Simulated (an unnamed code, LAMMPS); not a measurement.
## Aqueous H3O+ and Cl-, 0.8 mol of acid per kg of water at 280 K (206 atoms): a reference run and its variants

Density of this cell: 1.01 g/cm³. The cell holds 206 atoms: 68 O, 137 H and 1 Cl. Its edges and angles: a = 12.740 Å, b = 12.740 Å, c = 12.740 Å, α = 90.0°, β = 90.0°, γ = 90.0°. 67 H2O, 1 H3O+, 1 Cl- placed at random, at 1.01 g/cm³; overlaps pushed apart, then 10 ps at 420 K with Joung-Cheatham ions (J. Phys. Chem. B 112, 9020 (2008)); MMFF94 bonds, angles, torsions, charges and radii (Halgren, J. Comput. Chem. 17, 490 (1996)) in harmonic and 12-6 forms; SPC/E water (Berendsen, Grigera and Straatsma, J. Phys. Chem. 91, 6269 (1987)). Snapshot after 20 ps at 280 K and fixed volume.

Geometry: as in the input.

Reference run: Kohn-Sham DFT, PBE+D4, PAW (set soft_2), plane waves (unnamed code), cutoff 420 eV, Γ point, fixed occupations.

```
r.m.s. force component                           : 0.523 eV/Å
pressure                                         : -2.187 GPa
gap (highest filled to lowest empty level) : 3.975 eV
SCF cycles                                       : 9
time                                             : 26 s on 8 threads of Arm Neoverse V2, shared host
```

Q: Estimate how much each variant changes the results, and its time and memory.
- functional r2SCAN+D4 (500 eV)
- dispersion D3(BJ)+ATM
- cutoff 250 eV
- own harder PAW set (930 eV)
- k-mesh 2×2×2
- functional BLYP+D4
- cutoff 600 eV
- functional revPBE+D4

Each row is set against the plane-wave reference (Kohn-Sham DFT, PBE+D4, PAW (set soft_2), plane waves; r.m.s. force component 0.523 eV/Å). Energies are set beside the reference only for runs with its functional, potentials and electron count. The program adds a Pulay correction for the finite basis to its stress, so pressure follows the cutoff otherwise than in a code without one. Times are for 8 threads of Arm Neoverse V2, shared host. The reference's time includes ELF and grids, which some other runs skip.

```csv
run,"Δ force, r.m.s. (meV/Å)",share of r.m.s. force (%),Δ energy (meV/atom),Δ pressure (GPa),Δ gap (eV),cycles,time,host memory (GiB)
reference,-,-,-,-,-,9,26 s,2.9
functional r2SCAN+D4 (500 eV),265,50.7,-,-1.92,0.627,9,51 s,5.9
dispersion D3(BJ)+ATM,5.82,1.11,-,0.0184,0,9,24 s,2.9
cutoff 250 eV,138,26.4,664,-1.37,-0.149,10,16 s,1.6
own harder PAW set (930 eV),11.8,2.26,-,-0.0613,0.0059,11,84 s,9.1
k-mesh 2×2×2,0.363,0.0694,-6.0e-4,-8.0e-4,7.0e-4,9,4.2 min,12
functional BLYP+D4,47.5,9.08,-,0.118,0.0194,19,49 s,2.9
cutoff 600 eV,8.45,1.62,-4.62,-0.0586,7.0e-4,9,38 s,4.6
functional revPBE+D4,56.9,10.9,-,0.0938,0.227,9,24 s,2.9
```

Among the changes of functional, dispersion, potentials or spin set against this reference, functional r2SCAN+D4 (500 eV) moves the forces most, by 265 meV/Å r.m.s. (51 %). Among numerical settings the force difference runs from 0.36 meV/Å (k-mesh 2×2×2) to 138 meV/Å (cutoff 250 eV). The tighter setting cutoff 600 eV moves forces by 1.6 %, so the reference isn't converged in that respect. 

[Logs are printed without paths, hosts, clocks, repeated set-up lines and the standing remarks that a program may print on its own settings, such as how far it seeks lower states.]

[Hosts, paths, dates, database ids (printed as entryN), source tags and the programs' standing remarks are cut or masked in the printed files.]

[The MMFF94 radii named for the starting cell were scaled by 0.96; in molecules described by MMFF94, hydrogen bound to N, O or S took a small fixed 12-6 site in their place.]
